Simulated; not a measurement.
# Surface energy and energy per layer of Ni(110) from slabs of 6, 8 and 10 layers

I have total energies for unrelaxed Ni(110) slabs and want the surface energy, which helps to decide the shape of a nickel particle and how much of this face it shows. The surface energy is a few electronvolts left over from totals of tens of thousands, so I must know which bulk energy to subtract. I shall take it from the slabs themselves, predict the slab of 13 layers as a test, and then see what a separately computed bulk energy does instead.

## Why the energy should be a straight line

I share the total energy out among the layers, each holding one atom per surface cell. Deep inside, a layer contributes the bulk energy ε. Near a face the contributions differ from ε, and their excess adds up to Aγ, where A is the cell area and γ the surface energy.

Here I make the one real approximation: the slab is thick enough that the disturbed regions at its two faces don't overlap. The two faces are equivalent, so

E(N) = 2Aγ + Nε

The slope is the bulk energy in the slabs' own numerical setting, and the intercept is the energy of two faces. To keep the digits, I take off a round multiple of ε₀, which changes the slope but not the intercept:

y(N) = E(N) − Nε₀ = 2Aγ + N(ε − ε₀)

| quantity | symbol | value | unit | origin |
| --- | --- | --- | --- | --- |
| total energy of the slab of 6 layers, one atom a layer | E_6 | −35035.7330 | eV | computed [1] |
| total energy of the slab of 8 layers, one atom a layer | E_8 | −46715.1787 | eV | computed [1] |
| total energy of the slab of 10 layers, one atom a layer | E_10 | −58394.6169 | eV | computed [1] |
| area of the surface cell | A | 8.761 | Å² | from the cell, at the measured lattice constant |
| round value near the energy a layer, taken off to keep the numbers small | ε_0 | −5839.72 | eV | chosen origin |
| energy an atom of bulk Ni, separate run at its relaxed volume | ε' | −5839.7197 | eV | computed [2] |

[1] Computed: unnamed code, plane-wave DFT, PBE, built-in PAW.

[2] Computed: unnamed code, plane-wave PAW DFT, PBE; relaxation of a reference phase for chemical potentials.

Constants: 16.0218 J/m² per eV/Å².

## The three slabs

y₆ = −35035.7330 eV − 6 × (−5839.72 eV) = 2.5870 eV

y₈ = −46715.1787 eV − 8 × (−5839.72 eV) = 2.5813 eV

y₁₀ = −58394.6169 eV − 10 × (−5839.72 eV) = 2.5831 eV

Are six layers enough? The layers of this face lie close together, and an atom has nearest neighbours even two layers away, so I look at the thinner slabs before trusting the line.

Slab energies: the other members of the series, which the estimate doesn't use (computed: unnamed code, plane-wave DFT, PBE, built-in PAW):

| layers | E − Nε₀ (eV) |
| --- | --- |
| 1 | 2.743 |
| 2 | 2.510 |
| 3 | 2.556 |
| 4 | 2.624 |
| 5 | 2.590 |

Up to four layers the values jump by tens of meV or more, in both directions. At five layers the value is already within 10 meV of the three above. Starting at six is reasonable.

## The line

The mean thickness is N̄ = (6 + 8 + 10)/3 = 8, and the mean energy is

ȳ = (2.5870 + 2.5813 + 2.5831)/3 eV = 2.5838 eV

The squared deviations of N sum to

S = (6 − 8)² + (8 − 8)² + (10 − 8)² = 8

The least-squares slope is

s = Σ(N − N̄)(y − ȳ)/S

s = [(−2) × (2.5870 − 2.5838) + 0 + 2 × (2.5831 − 2.5838)] eV/8 = −9.75×10⁻⁴ eV

The middle slab drops out of the slope. The energy of a bulk-like layer is therefore

ε = ε₀ + s = −5839.72 eV − 9.75×10⁻⁴ eV = −5839.7210 eV

The intercept and the surface energy follow:

2Aγ = ȳ − N̄s = 2.5838 eV − 8 × (−9.75×10⁻⁴ eV) = 2.592 eV

γ = 2.592 eV/(2 × 8.761 Å²) × 16.0218 (J/m²)/(eV/Å²) = 2.37 J/m²

For 13 layers the line predicts

y₁₃ = 2.592 eV + 13 × (−9.75×10⁻⁴ eV) = 2.579 eV

so the total energy should be E(13) = 13ε₀ + 2.579 eV.

How firm is the slope? From 6 to 8 layers y falls by about 3 meV a layer, and from 8 to 10 it rises by about 1 meV a layer. I therefore allow the fitted slope a doubt of about 1 meV, as large as its distance from zero. In the intercept this doubt is multiplied by the mean thickness, giving about 8 meV, or 0.3 % of γ.

## With a separate bulk energy

If I subtract an outside value ε′, the linear law gives

γ′(N) = [E(N) − Nε′]/2A = γ + N(ε − ε′)/2A

Any mismatch is counted once per layer, so a thicker slab makes the estimate worse. The separate bulk run has a different k mesh and smearing, and its own relaxed volume. Against the fitted slope,

ε − ε′ = −5839.7210 eV − (−5839.7197 eV) = −1.3 meV

For the slab of 10 layers,

E₁₀ − 10ε′ = −58394.6169 eV − 10 × (−5839.7197 eV) = 2.580 eV

γ′ = 2.580 eV/(2 × 8.761 Å²) × 16.0218 (J/m²)/(eV/Å²) = 2.36 J/m²

and the expected drift per added layer is

dγ′/dN = −0.0013 eV/(2 × 8.761 Å²) × 16.0218 (J/m²)/(eV/Å²) = −0.0012 J/m²

## Against the thicker slab

| quantity | model | reference value | unit | model less reference |
| --- | --- | --- | --- | --- |
| energy of the 13-layer slab less 13 ε₀ | 2.579 | 2.586 (a) | eV | −0.0070 |
| surface energy | 2.37 | 2.35 (b) | J/m² | +0.020 (+0.9 %) |

(a) Full calculation, as in [1].

(b) Full calculation at the same level: line through the slabs of 10 and 13 layers.

The 13-layer slab was not in my fit. It lies 5 layers beyond the mean thickness, so the doubt in the slope alone allows about 5 meV, and each slab wobbles by a few meV besides. The miss of 7 meV is agreement.

The reference for γ is a line through only two slabs, one of which I also used. They are thick and close together, so a wobble of a few meV shifts that intercept by 10 meV or more. The difference of 0.9 % is agreement too, and I don't regard the reference as the better value.

The new slab does change my reading of the bulk energy. Between 10 and 13 layers y rises by about 1 meV a layer, which puts the slope slightly above ε′ instead of below it. The mismatch of −1.3 meV is thus no larger than the scatter, and the predicted drift doesn't appear: from 10 to 13 layers E(N) − Nε′ should have fallen by about 4 meV, but it rises by about 2 meV. Here the separate bulk energy does no visible harm. A mismatch of 10 meV would have put 0.1 eV into the 10-layer slab, an error of about 4 % in γ that grows with every further layer.

## What this says about nickel

The hit shows that the two faces of a Ni(110) slab are nearly independent from about five layers on, to within some 10 meV in 2.6 eV. I attribute this to metallic screening, which confines most of the disturbance to the outer few layers. The likely sources of the remaining wobble are electron states quantised across the slab and the limited k mesh.

The agreement tests the linear law, not the surface energy of real nickel. Relaxing this open face would lower γ by more than the per cent or two usual for close-packed faces, and PBE tends to give metal surface energies that are too low to begin with.

Measured cost of this study's runs, whether or not they are used above (PBE, spin-polarised, Ni, cutoff 420 eV):

| run | atoms | k-mesh | hardware | wall time |
| --- | --- | --- | --- | --- |
| cell relaxation | 1 | 19×19×19 | 4 threads of Arm Neoverse V2, overloaded host | 51 s |
| SCF | 1 | 12×16×1 | 4 threads of Arm Neoverse N1, shared host | 39 s |
| SCF | 2 | 12×16×1 | 4 threads of Arm Neoverse N1, shared host | 63 s |
| SCF | 3 | 12×16×1 | 4 threads of Arm Neoverse N1, shared host | 2 min |
| SCF | 4 | 12×16×1 | 4 threads of Arm Neoverse N1, shared host | 2.4 min |
| SCF | 5 | 12×16×1 | 4 threads of Arm Neoverse N1, shared host | 2.9 min |
| SCF | 6 | 12×16×1 | 4 threads of Arm Neoverse N1, shared host | 4.2 min |
| SCF | 8 | 12×16×1 | 4 threads of Arm Neoverse N1, shared host | 6.7 min |
| SCF | 10 | 12×16×1 | 4 threads of Arm Neoverse N1, shared host | 10 min |
| SCF | 13 | 12×16×1 | 4 threads of Arm Neoverse N1, shared host | 16 min |

[Starting structures of one or more of these runs were taken from the Crystallography Open Database.]
